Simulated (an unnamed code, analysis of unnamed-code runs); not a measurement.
**V_B in MgB2C2 (Pnnm), charge 0**

Wanted: the geometry of V_B at charge 0 in MgB2C2 (Pnnm), and the states that it brings. We take a cell of 60 host atoms with 1 B taken out.

Calculated with the unnamed code; plane-wave PAW DFT, PBEsol; relaxation and single points of a defect supercell.

**1. Set-up**

The cell holds 59 atoms: 12 Mg, 23 B and 24 C. Cell: a = 8.528 Å, b = 8.528 Å, c = 8.298 Å, α = 90.0°, β = 90.0°, γ = 65.6°. It derives from MgB2C2 (space group Pnnm). Nearest the centre at fractional (0.307, 0.423, 0.500): C34 at 1.57 Å, C56 at 1.59 Å, C36 at 1.59 Å, Mg21 at 2.42 Å, Mg43 at 2.44 Å, Mg24 at 2.44 Å, B51 at 2.71 Å, B31 at 2.71 Å.

Known beforehand: the electronic dielectric constant, (10.49, 6.47, 9.36), and the static one, (15.97, 10.30, 13.23), from a response run on this crystal (DFPT, PBEsol) at that run's own cell.

The cell's shortest repeat is 8.3 Å.

The total moment is held at 1 μB.

**2. Relaxation, PBEsol**

Random displacements of about 0.05 Å break the site symmetry at the start, so that the relaxation can reach a distorted minimum if there is one. Forces are taken at the zone centre alone. The electron count is odd, so at least one spin is unpaired; this run locks the moment at 1 μB.

q0_M1.relax_smeared/input.yaml

```yaml
crystal:
  lattice:
    - [4.61713647, 7.17054466, 0.0]
    - [-4.61713647, 7.17054466, 0.0]
    - [0.0, 0.0, 8.29776874]
  atoms:
    - { symbol: Mg, position: [0.0, 0.5, 0.16666667] }
    - { symbol: Mg, position: [0.5, 0.0, 0.16666667] }
    - { symbol: Mg, position: [0.0, 0.0, 0.0] }
    - { symbol: Mg, position: [0.5, 0.5, 0.0] }
    - { symbol: B, position: [0.30686821, 0.42273103, 0.16666667] }
    - { symbol: B, position: [0.80686821, 0.92273103, 0.16666667] }
    - { symbol: B, position: [0.19313179, 0.07726897, 0.16666667] }
    - { symbol: B, position: [0.69313179, 0.57726897, 0.16666667] }
    - { symbol: B, position: [0.42273103, 0.80686821, 0.0] }
    - { symbol: B, position: [0.92273103, 0.30686821, 0.0] }
    - { symbol: B, position: [0.07726897, 0.69313179, 0.0] }
    - { symbol: B, position: [0.57726897, 0.19313179, 0.0] }
    - { symbol: C, position: [0.002565, 0.21825059, 0.16666667] }
    - { symbol: C, position: [0.502565, 0.71825059, 0.16666667] }
    - { symbol: C, position: [0.497435, 0.28174941, 0.16666667] }
    - { symbol: C, position: [0.997435, 0.78174941, 0.16666667] }
    - { symbol: C, position: [0.21825059, 0.502565, 0.0] }
    - { symbol: C, position: [0.71825059, 0.002565, 0.0] }
    - { symbol: C, position: [0.28174941, 0.997435, 0.0] }
    - { symbol: C, position: [0.78174941, 0.497435, 0.0] }
    - { symbol: Mg, position: [0.0, 0.5, 0.5] }
    - { symbol: Mg, position: [0.5, 0.0, 0.5] }
    - { symbol: Mg, position: [0.0, 0.0, 0.33333333] }
    - { symbol: Mg, position: [0.5, 0.5, 0.33333333] }
    - { symbol: B, position: [0.80686821, 0.92273103, 0.5] }
    - { symbol: B, position: [0.19313179, 0.07726897, 0.5] }
    - { symbol: B, position: [0.69313179, 0.57726897, 0.5] }
    - { symbol: B, position: [0.42273103, 0.80686821, 0.33333333] }
    - { symbol: B, position: [0.92273103, 0.30686821, 0.33333333] }
    - { symbol: B, position: [0.07726897, 0.69313179, 0.33333333] }
    - { symbol: B, position: [0.57726897, 0.19313179, 0.33333333] }
    - { symbol: C, position: [0.002565, 0.21825059, 0.5] }
    - { symbol: C, position: [0.502565, 0.71825059, 0.5] }
    - { symbol: C, position: [0.497435, 0.28174941, 0.5] }
    - { symbol: C, position: [0.997435, 0.78174941, 0.5] }
    - { symbol: C, position: [0.21825059, 0.502565, 0.33333333] }
    - { symbol: C, position: [0.71825059, 0.002565, 0.33333333] }
    - { symbol: C, position: [0.28174941, 0.997435, 0.33333333] }
    - { symbol: C, position: [0.78174941, 0.497435, 0.33333333] }
    - { symbol: Mg, position: [0.0, 0.5, 0.83333333] }
    - { symbol: Mg, position: [0.5, 0.0, 0.83333333] }
    - { symbol: Mg, position: [0.0, 0.0, 0.66666667] }
    - { symbol: Mg, position: [0.5, 0.5, 0.66666667] }
    - { symbol: B, position: [0.30686821, 0.42273103, 0.83333333] }
    - { symbol: B, position: [0.80686821, 0.92273103, 0.83333333] }
    - { symbol: B, position: [0.19313179, 0.07726897, 0.83333333] }
    - { symbol: B, position: [0.69313179, 0.57726897, 0.83333333] }
    - { symbol: B, position: [0.42273103, 0.80686821, 0.66666667] }
    - { symbol: B, position: [0.92273103, 0.30686821, 0.66666667] }
    - { symbol: B, position: [0.07726897, 0.69313179, 0.66666667] }
    - { symbol: B, position: [0.57726897, 0.19313179, 0.66666667] }
    - { symbol: C, position: [0.002565, 0.21825059, 0.83333333] }
    - { symbol: C, position: [0.502565, 0.71825059, 0.83333333] }
    - { symbol: C, position: [0.497435, 0.28174941, 0.83333333] }
    - { symbol: C, position: [0.997435, 0.78174941, 0.83333333] }
    - { symbol: C, position: [0.21825059, 0.502565, 0.66666667] }
    - { symbol: C, position: [0.71825059, 0.002565, 0.66666667] }
    - { symbol: C, position: [0.28174941, 0.997435, 0.66666667] }
    - { symbol: C, position: [0.78174941, 0.497435, 0.66666667] }
  host:
    repeats: [1, 1, 3]
    atoms:
      - { symbol: Mg, position: [0.0, 0.5, 0.5] }
      - { symbol: Mg, position: [0.5, 0.0, 0.5] }
      # ... 18 more atoms of the perfect host
basis:
  ecutwfc: 420
  xc_grid: 2
hamiltonian:
  xc: pbesol
  pseudopotentials: { kind: paw, paw: { folder: soft_1 }, xc_functional: pbe }
kpoints:
  mp_grid: { grid: [1, 1, 1] }
magnetization:
  spin_polarized: true
  initial_magnetization: 1
  spin_locking: { lock_magnetization: hard }
scf:
  occupations: { method: fermi_dirac, width: 0.01 }
  max_iter: 100
output:
  forces: true
  charged_corrections:
    epsilon: [10.49, 6.47, 9.36]
    static_epsilon: [15.97, 10.3, 13.23]
    defect_position: [0.306868, 0.422731, 0.5]
relax:
  f_tol: 0.01
  max_steps: 80
  random_displacement: { amplitude: 0.05, seed: 4823 }
checkpoint:
  write: "../q0_M1.relax_smeared.run"
  compress: false
  write_wavefunctions: true
  write_every: 100000
```

On the command line:

```bash
$ dft run input.yaml --threads 4 --pin off --max-ram 7536MiB --backend cpu --events-out ev --progress --plain --runs-dir out
```

Numbers of over 12 decimals in the logs are rounded to 6 here.

The program printed:

```text
[... repeated set-up lines and file paths are left out, and long positions are rounded to six places ...]
Engine: dft, aarch64-unknown-linux-gnu
Pseudopotentials: kind: paw
Pseudopotential: Mg, paw, valence charge 10, recommended cutoff 420 eV (normal), soft_1/Mg.paw
Pseudopotential: B, paw, valence charge 3, recommended cutoff 420 eV (normal), soft_1/B.paw
Pseudopotential: C, paw, valence charge 4, recommended cutoff 420 eV (normal), soft_1/C.paw
Functional definition: PBEsol
  exchange = pbesol_x
  correlation = pbesol_c
Crystal: 59 atoms, lattice volume = 549.435 Å³
Basis set: ecut = 420 eV, 10723 PW (Γ), exchange–correlation on 120×120×120 points (8 copies of the dense FFT grid, shifted against one another)
Bands: 202, of which v1, the nominal top of the filled ones, is band 143 counted from 1 (142 counted from 0)
Symmetry: 1 space group operations
k-points: 1
Non-local potential: Mg, projectors of the file, l = 0: 3, l = 1: 2, l = 2: 1
Non-local potential: B, projectors of the file, l = 0: 2, l = 1: 2, l = 2: 1
Non-local potential: C, projectors of the file, l = 0: 2, l = 1: 2, l = 2: 1
PAW form: soft (Blöchl's): semilocal exchange-correlation on the pseudo side does not see the compensation charge
PAW frozen core: Mg, regenerated for the run's functional, and the local potential with it (the file was generated under x = pbe(κ = 0.804, μ = 0.219515), c = pbe(β = 0.066725))
PAW frozen core: B, regenerated for the run's functional, and the local potential with it (the file was generated under x = pbe(κ = 0.804, μ = 0.219515), c = pbe(β = 0.066725))
PAW frozen core: C, regenerated for the run's functional, and the local potential with it (the file was generated under x = pbe(κ = 0.804, μ = 0.219515), c = pbe(β = 0.066725))
PAW one-centre angular grid: Mg, 110 points (default); XC on 64 Gauss nodes
PAW one-centre angular grid: B, 110 points (default); XC on 64 Gauss nodes
PAW one-centre angular grid: C, 110 points (default); XC on 64 Gauss nodes
Initial density: superposition of atomic densities (chi_scale 0.1, normalization cell, long waves kept (reshape's long-wave potential 0.02 eV rms))
Starting moments: Σ|m| = 1 μB on 59 of 59 sites
Initial wavefunctions: pseudopotential atomic-orbital guess
Functional: x = pbesol(κ = 0.804, μ = 0.123457), c = pbesol(β = 0.046)
SCF iter   1: F=—  HF=-32404.346530 eV  |F-HF|=—  |Δ(HF+E_count)|=         —  Δρ=5.35e-2 (↑5.25e-2 ↓5.35e-2)  dr2=7.47e1  dr2_m=1.29e-1  M=1.000 μB ∫|m|=1.007 μB  β_m=0.30  ethr=3.10e-3  ⟨swp⟩=6.0  Hψ=1702  notcnv=0  defer=42
preconditioner: auto → Resta (q_TF=auto, 2.446 Å⁻¹)  ε∞=3.9  [insulator: Δε(μ)=0.458 eV  Ē_g=12.883 eV  σ=0.010 eV  W_gap=1.00  n_scr=148 (ndim 8)  ℏωp=21.8 eV  f_vac=0.000  D(μ)=0.00/eV (n_scr^D=0)  ε∞_Penn≈3.9]
spin=Collinear: Resta preconditioning applied to the charge; magnetization (m = ρ↑ − ρ↓) channel mixes plain (no charge-response kernel on spin).
SCF iter   2: F=—  HF=-32389.766126 eV  |F-HF|=—  |Δ(HF+E_count)|=    1.46e1  Δρ=3.46e-2 (↑3.40e-2 ↓3.46e-2)  dr2=3.07e1  dr2_m=6.81e-2  M=1.000 μB ∫|m|=1.019 μB  β_m=0.55  ethr=3.10e-3  ⟨swp⟩=2.0  Hψ=650  notcnv=0  defer=108
SCF iter   3: F=—  HF=-32379.447274 eV  |F-HF|=—  |Δ(HF+E_count)|=    1.03e1  Δρ=8.12e-3 (↑8.12e-3 ↓7.29e-3)  dr2=1.79e0  dr2_m=7.96e-3  M=1.000 μB ∫|m|=1.092 μB  β_m=0.62  ethr=3.10e-3  ⟨swp⟩=3.5  Hψ=504  notcnv=0  defer=108
SCF iter   4: F=—  HF=-32379.180020 eV  |F-HF|=—  |Δ(HF+E_count)|=   2.67e-1  Δρ=6.28e-3 (↑6.28e-3 ↓4.12e-3)  dr2=1.14e0  dr2_m=9.95e-3  M=1.000 μB ∫|m|=1.130 μB  β_m=0.52  ethr=6.27e-4  ⟨swp⟩=3.5  Hψ=638  notcnv=0  defer=108
SCF iter   5: F=—  HF=-32379.044656 eV  |F-HF|=—  |Δ(HF+E_count)|=   1.35e-1  Δρ=1.53e-3 (↑1.50e-3 ↓1.53e-3)  dr2=6.14e-2  dr2_m=3.92e-4  M=1.000 μB ∫|m|=1.143 μB  β_m=0.72  ethr=3.99e-4  ⟨swp⟩=3.0  Hψ=422  notcnv=0  defer=108
SCF iter   6: F=—  HF=-32379.047799 eV  |F-HF|=—  |Δ(HF+E_count)|=   3.14e-3  Δρ=4.54e-4 (↑4.43e-4 ↓4.54e-4)  dr2=7.65e-3  dr2_m=2.59e-5  M=1.000 μB ∫|m|=1.159 μB  β_m=0.71  ethr=2.16e-5  ⟨swp⟩=2.0  Hψ=472  notcnv=0  defer=108
SCF iter   7: F=—  HF=-32379.048188 eV  |F-HF|=—  |Δ(HF+E_count)|=   3.89e-4  Δρ=1.72e-4 (↑1.72e-4 ↓1.64e-4)  dr2=7.11e-4  dr2_m=8.35e-6  M=1.000 μB ∫|m|=1.163 μB  β_m=0.80  ethr=2.68e-6  ⟨swp⟩=2.0  Hψ=493  notcnv=0  defer=108
SCF iter   8: F=—  HF=-32379.048722 eV  |F-HF|=—  |Δ(HF+E_count)|=   5.33e-4  Δρ=7.04e-5 (↑7.04e-5 ↓6.74e-5)  dr2=1.41e-4  dr2_m=1.82e-6  M=1.000 μB ∫|m|=1.163 μB  β_m=0.83  ethr=2.50e-7  ⟨swp⟩=2.0  Hψ=558  notcnv=0  defer=108
SCF iter   9: F=—  HF=-32379.048760 eV  |F-HF|=—  |Δ(HF+E_count)|=   3.82e-5  Δρ=4.07e-5 (↑4.07e-5 ↓3.37e-5)  dr2=6.52e-5  dr2_m=5.72e-7  M=1.000 μB ∫|m|=1.163 μB  β_m=0.73  ethr=4.94e-8  ⟨swp⟩=2.0  Hψ=481  notcnv=0  defer=108
SCF iter  10: F=—  HF=-32379.048753 eV  |F-HF|=—  |Δ(HF+E_count)|=   7.16e-6  Δρ=1.09e-5 (↑1.09e-5 ↓9.83e-6)  dr2=2.11e-6  dr2_m=2.08e-7  M=1.000 μB ∫|m|=1.163 μB  β_m=0.77  ethr=8.77e-10  ⟨swp⟩=3.0  Hψ=1150  notcnv=0
SCF iter  11: F=—  HF=-32379.048753 eV  |F-HF|=—  |Δ(HF+E_count)|=   8.19e-7  Δρ=6.65e-6 (↑6.65e-6 ↓3.87e-6)  dr2=5.64e-7  dr2_m=7.10e-8  M=1.000 μB ∫|m|=1.163 μB  β_m=0.74  ethr=7.42e-10  ⟨swp⟩=3.0  Hψ=884  notcnv=0
SCF iter  12: F=—  HF=-32379.048754 eV  |F-HF|=—  |Δ(HF+E_count)|=   9.26e-8  Δρ=3.89e-6 (↑3.89e-6 ↓2.36e-6)  dr2=9.64e-8  dr2_m=3.82e-8  M=1.000 μB ∫|m|=1.163 μB  β_m=0.86  ethr=1.98e-10  ⟨swp⟩=3.0  Hψ=780  notcnv=0
SCF iter  13: F=-32379.048754 eV  HF=-32379.048754 eV  |F-HF|=4.02e-8  |Δ(HF+E_count)|=   7.34e-8  Δρ=2.04e-6 (↑8.55e-7 ↓2.04e-6)  dr2=5.34e-8  dr2_m=5.74e-9  M=1.000 μB ∫|m|=1.163 μB  ethr=3.38e-11  ⟨swp⟩=3.0  Hψ=699  notcnv=0
SCF 1 converged in 13 iterations: F = -32379.048754 eV  dr2 = 5.34e-8
  greatest PAW one-centre occupation: 1.000 electrons in one spin orbital (limit 2), on the Mg atom at site 21 (counted from 0), in its partial waves of l = 0
relax step   1: F+E_penalty+E_count = -32379.04875362 eV  Δ(F+E_penalty+E_count) = +0.000e0 eV  max|allowed force component| = 2.572e0 eV/Å  Δτ_max = 0.0000 Å  (13 SCF iters, dr2 threshold 2.50e-6 eV, accepted)
[... the SCF cycles and remarks between the steps are left out from here to the last step ...]
relax step   2: F+E_penalty+E_count = -32380.70221012 eV  Δ(F+E_penalty+E_count) = -1.653e0 eV  max|allowed force component| = 1.391e0 eV/Å  Δτ_max = 0.1371 Å  (9 SCF iters, dr2 threshold 1.00e-4 eV, accepted)
relax step   3: F+E_penalty+E_count = -32381.18016662 eV  Δ(F+E_penalty+E_count) = -4.780e-1 eV  max|allowed force component| = 4.495e-1 eV/Å  Δτ_max = 0.1840 Å  (8 SCF iters, dr2 threshold 1.00e-4 eV, accepted)
relax step   4: F+E_penalty+E_count = -32381.08520959 eV  Δ(F+E_penalty+E_count) = +9.496e-2 eV  max|allowed force component| = 7.528e-1 eV/Å  Δτ_max = 0.0901 Å  (8 SCF iters, dr2 threshold 2.11e-5 eV, rejected (line search))
relax step   5: F+E_penalty+E_count = -32381.25432524 eV  Δ(F+E_penalty+E_count) = -7.416e-2 eV  max|allowed force component| = 4.790e-2 eV/Å  Δτ_max = 0.0388 Å  (11 SCF iters, accepted)
relax step   6: F+E_penalty+E_count = -32381.25620694 eV  Δ(F+E_penalty+E_count) = -1.882e-3 eV  max|allowed force component| = 3.022e-2 eV/Å  Δτ_max = 0.0104 Å  (7 SCF iters, dr2 threshold 1.43e-7 eV, accepted)
relax step   7: F+E_penalty+E_count = -32381.25211876 eV  Δ(F+E_penalty+E_count) = +4.088e-3 eV  max|allowed force component| = 1.386e-1 eV/Å  Δτ_max = 0.0274 Å  (10 SCF iters, rejected (line search))
relax step   8: F+E_penalty+E_count = -32381.25703711 eV  Δ(F+E_penalty+E_count) = -8.302e-4 eV  max|allowed force component| = 1.265e-2 eV/Å  Δτ_max = 0.0134 Å  (10 SCF iters, accepted)
relax step   9: F+E_penalty+E_count = -32381.25710841 eV  Δ(F+E_penalty+E_count) = -7.131e-5 eV  max|allowed force component| = 1.457e-2 eV/Å  Δτ_max = 0.0137 Å  (7 SCF iters, accepted)
SCF iter   1: F=—  HF=-32381.257009 eV  |F-HF|=—  |Δ(HF+E_count)|=         —  Δρ=1.15e-4 (↑1.12e-4 ↓1.15e-4)  dr2=2.26e-4  dr2_m=4.08e-7  M=1.000 μB ∫|m|=1.150 μB  β_m=0.30  ethr=5.96e-7  ⟨swp⟩=5.0  Hψ=859  notcnv=0  defer=111
SCF iter   2: F=—  HF=-32381.256987 eV  |F-HF|=—  |Δ(HF+E_count)|=   2.15e-5  Δρ=8.11e-5 (↑7.86e-5 ↓8.11e-5)  dr2=1.03e-4  dr2_m=1.94e-7  M=1.000 μB ∫|m|=1.150 μB  β_m=0.62  ethr=7.93e-8  ⟨swp⟩=1.0  Hψ=466  notcnv=0  defer=111
SCF iter   3: F=—  HF=-32381.256963 eV  |F-HF|=—  |Δ(HF+E_count)|=   2.44e-5  Δρ=1.95e-5 (↑1.95e-5 ↓1.53e-5)  dr2=1.14e-5  dr2_m=4.70e-8  M=1.000 μB ∫|m|=1.150 μB  β_m=0.54  ethr=3.61e-8  ⟨swp⟩=2.0  Hψ=511  notcnv=0  defer=111
SCF iter   4: F=—  HF=-32381.257150 eV  |F-HF|=—  |Δ(HF+E_count)|=   1.87e-4  Δρ=5.81e-6 (↑5.67e-6 ↓5.81e-6)  dr2=6.07e-7  dr2_m=1.47e-9  M=1.000 μB ∫|m|=1.150 μB  β_m=0.64  ethr=3.99e-9  ⟨swp⟩=2.0  Hψ=445  notcnv=0  defer=111
iter 5 did not close the SCF: its close was put off for a magnetic moment that had not settled (scf_convergence_deferred on its scf_iter line)
SCF iter   5: F=-32381.257150 eV  HF=-32381.257150 eV  |F-HF|=8.44e-9  |Δ(HF+E_count)|=   5.35e-8  Δρ=1.78e-6 (↑1.68e-6 ↓1.78e-6)  dr2=6.11e-8  dr2_m=6.91e-10  M=1.000 μB ∫|m|=1.150 μB  β_m=0.69  ethr=3.51e-11  ⟨swp⟩=4.0  Hψ=1188  notcnv=0
SCF iter   6: F=-32381.257150 eV  HF=-32381.257150 eV  |F-HF|=2.58e-9  |Δ(HF+E_count)|=   1.10e-8  Δρ=5.21e-7 (↑5.21e-7 ↓4.99e-7)  dr2=7.94e-9  dr2_m=9.31e-11  M=1.000 μB ∫|m|=1.150 μB  ethr=2.14e-11  ⟨swp⟩=2.0  Hψ=928  notcnv=0
SCF 10 converged in 6 iterations: F = -32381.257150 eV  dr2 = 7.94e-9
relax step  10: F+E_penalty+E_count = -32381.25714989 eV  Δ(F+E_penalty+E_count) = -4.147e-5 eV  max|allowed force component| = 3.263e-3 eV/Å  Δτ_max = 0.0050 Å  (6 SCF iters, accepted)
NSCF: frozen V_eff on 1 k-points
the band table was solved once a step of the walk had ended and its energy, with any forces and stress, was formed, with the checks that follow a solve (1817 applications of the Hamiltonian). They found nothing against the state; [...]
SCF converged after 6 iterations
Stability checked in part: among states of this total moment the steps that led to this state did not find it unstable. No probe was made; neither looks for a lower state of another moment (fixed_total_moment; see scf.lower_state_search)
Magnetization: 1.0000 μB (143.0000 up, 142.0000 down)
Absolute magnetization: 1.1520 μB (∫|ρ↑−ρ↓|, with the PAW one-centre terms)
Spin contamination: 0.0048 ħ² per cell (⟨S²⟩ above its minimum at these occupations)
Per-site moments (μB) at R_I (Å): [(0.000988752, 0.930130), (0.00043906, 0.954703), (0.000521979, 0.950954), [... 56 left out ...]
Free energy (F): -32381.257150 eV
Harris-Foulkes:  -32381.257150 eV  (|F-HF|=2.58e-9)
Internal energy: -32381.257150 eV  (E = F + TS)
E sigma→0 (E₀):  -32381.257150 eV
Fermi energy:    8.401736 (↑ 8.548784, ↓ 8.052294) eV
--- Per-component energies (eV) ---
  E_band       = -3712.417168
  E_kinetic    = 4100.456954
  E_local      = -23651.307677  (includes V_loc(G=0)·N_el)
  E_nonlocal   = 3092.013052
  E_hartree    = 8092.194667
  E_xc         = -2201.872551
  E_vxc        = -2701.812479  (∫ρ·V_xc dr)
  E_paw        = -7500.270081  (= ΣΔE_a)
  E_vpaw       = -736.155854  (= ΣTr[D̂ρ^β])
  E_aug_tail   = -0.001064  (compensation charges beyond the density's cutoff)
  E_ewald      = -14314.021561
  E_core_change = 1.551110  (= ΣΔE_core)
  E_smearing   = -0.000000  (= −TS)
  E_closure    = -0.000000  (closes the sum)
  Σ components = -32381.257150   (vs F -32381.257150, Δ=0.00e0)
--- Forces (eV/Å), atoms counted from 1 ---
  atom   1  Mg     0.00064143     0.00102477    -0.00046192
  atom   2  Mg    -0.00026474    -0.00037413     0.00005424
  [... 18 atoms left out ...]
  atom  21  Mg     0.00115208    -0.00082655     0.00083015
  [... 2 atoms left out ...]
  atom  24  Mg    -0.00205060     0.00169573    -0.00090230
  [... 5 atoms left out ...]
  atom  30  B      0.00011437    -0.00122040     0.00195965
  atom  31  B      0.00031475     0.00132939    -0.00188435
  [... 2 atoms left out ...]
  atom  34  C      0.00109534    -0.00172955     0.00090837
  [... 1 atom left out ...]
  atom  36  C     -0.00098811     0.00165051    -0.00086883
  [... 6 atoms left out ...]
  atom  43  Mg    -0.00251769     0.00073385     0.00045311
  [... 6 atoms left out ...]
  atom  50  B      0.00070283    -0.00111307    -0.00170414
  atom  51  B      0.00025468     0.00124466     0.00070218
  [... 4 atoms left out ...]
  atom  56  C     -0.00253769     0.00001429    -0.00054107
  [... 3 atoms left out ...]
  max |Σ_I F_I| component: 6.90e-6 eV/Å
--- Band table (eV) ---
  k-point 0 ↑: bands = ["-66.9753", "-66.9743", "-66.9712", "-66.9706", [... 194 left out ...] "16.6864", "16.7097", "16.8057", "16.8757"]
  k-point 0 ↓: bands = ["-66.9753", "-66.9742", "-66.9713", "-66.9705", [... 194 left out ...] "16.6995", "16.7268", "16.8244", "16.8895"]
--- Relaxed structure (10 steps of the walk, 8 accepted, 0 SCFs on fresh bases) ---
  F+E_penalty+E_count = -32381.25714989 eV   max|allowed force component| = 3.263e-3 eV/Å
  atoms:
    - { symbol: Mg, position: [-0.009911, 0.506437, 0.166747] }
    - { symbol: Mg, position: [0.501455, -0.002605, 0.168079] }
    [... 18 atoms left out ...]
    - { symbol: Mg, position: [0.036731, 0.472701, 0.500744] }
    [... 2 atoms left out ...]
    - { symbol: Mg, position: [0.484024, 0.503199, 0.340505] }
    [... 5 atoms left out ...]
    - { symbol: B, position: [0.076707, 0.695509, 0.335320] }
    - { symbol: B, position: [0.578505, 0.196151, 0.334206] }
    [... 2 atoms left out ...]
    - { symbol: C, position: [0.528333, 0.281317, 0.500751] }
    [... 1 atom left out ...]
    - { symbol: C, position: [0.208256, 0.512988, 0.315976] }
    [... 6 atoms left out ...]
    - { symbol: Mg, position: [0.484140, 0.503167, 0.661027] }
    [... 6 atoms left out ...]
    - { symbol: B, position: [0.076713, 0.695520, 0.666163] }
    - { symbol: B, position: [0.578512, 0.196151, 0.667298] }
    [... 4 atoms left out ...]
    - { symbol: C, position: [0.208301, 0.513018, 0.685515] }
    [... 3 atoms left out ...]
```

The job ended after 68 s (4 threads of Arm Neoverse V1, shared host; peak memory 0.96 GiB; 4.1 min of CPU time).

Step by step:

```tsv
step	energy less that of the first step (eV)	largest force component (eV/Å)
1	0.0000	2.5718
2	-1.6535	1.3909
3	-2.1314	0.4495
4	-2.0365	0.7528
5	-2.2056	0.0479
6	-2.2075	0.0302
7	-2.2034	0.1386
8	-2.2083	0.0126
9	-2.2084	0.0146
10	-2.2084	0.0033
```

Relaxation steps 4, 7 were tried and not accepted.

The atoms that moved most (Å, from the sites as typed, ahead of the random displacement, the mean shift of all atoms taken out):

```tsv
atom	dx	dy	dz	length
Mg21	0.292	0.066	0.000	0.299
C34	0.141	0.217	0.000	0.259
C36	-0.098	0.002	-0.150	0.179
C56	-0.098	0.002	0.150	0.179
Mg24	-0.092	-0.093	0.053	0.141
Mg43	-0.091	-0.092	-0.053	0.140
Mg1	-0.079	-0.026	-0.006	0.083
Mg40	-0.079	-0.026	0.006	0.083
```

The largest force component ends at 0.0033 eV/Å, within the tolerance of 0.01 eV/Å. The energy fell by 2.21 eV, counted from the randomly displaced start.

The atoms nearest to the centre after the run:

```tsv
atom	distance (Å)
C36	1.759
C56	1.770
C34	1.771
Mg21	2.163
Mg24	2.316
Mg43	2.324
B31	2.700
B51	2.706
B30	2.712
B50	2.718
B5	2.761
```

(Continued in part 2 of 2.)

[Logs are printed without paths, hosts, clocks, repeated set-up lines and the standing remarks that a program may print on its own settings, such as how far it seeks lower states.]

[Hosts, paths, dates, database ids (printed as entryN), source tags and the programs' standing remarks are cut or masked in the printed files.]

[A defect's name tells the site on which it was built; relaxed atoms can leave that site.]

[For some hosts the program warned that the k-mesh of the response run may be too coarse for force constants and the static dielectric constant; such warnings are not shown here.]
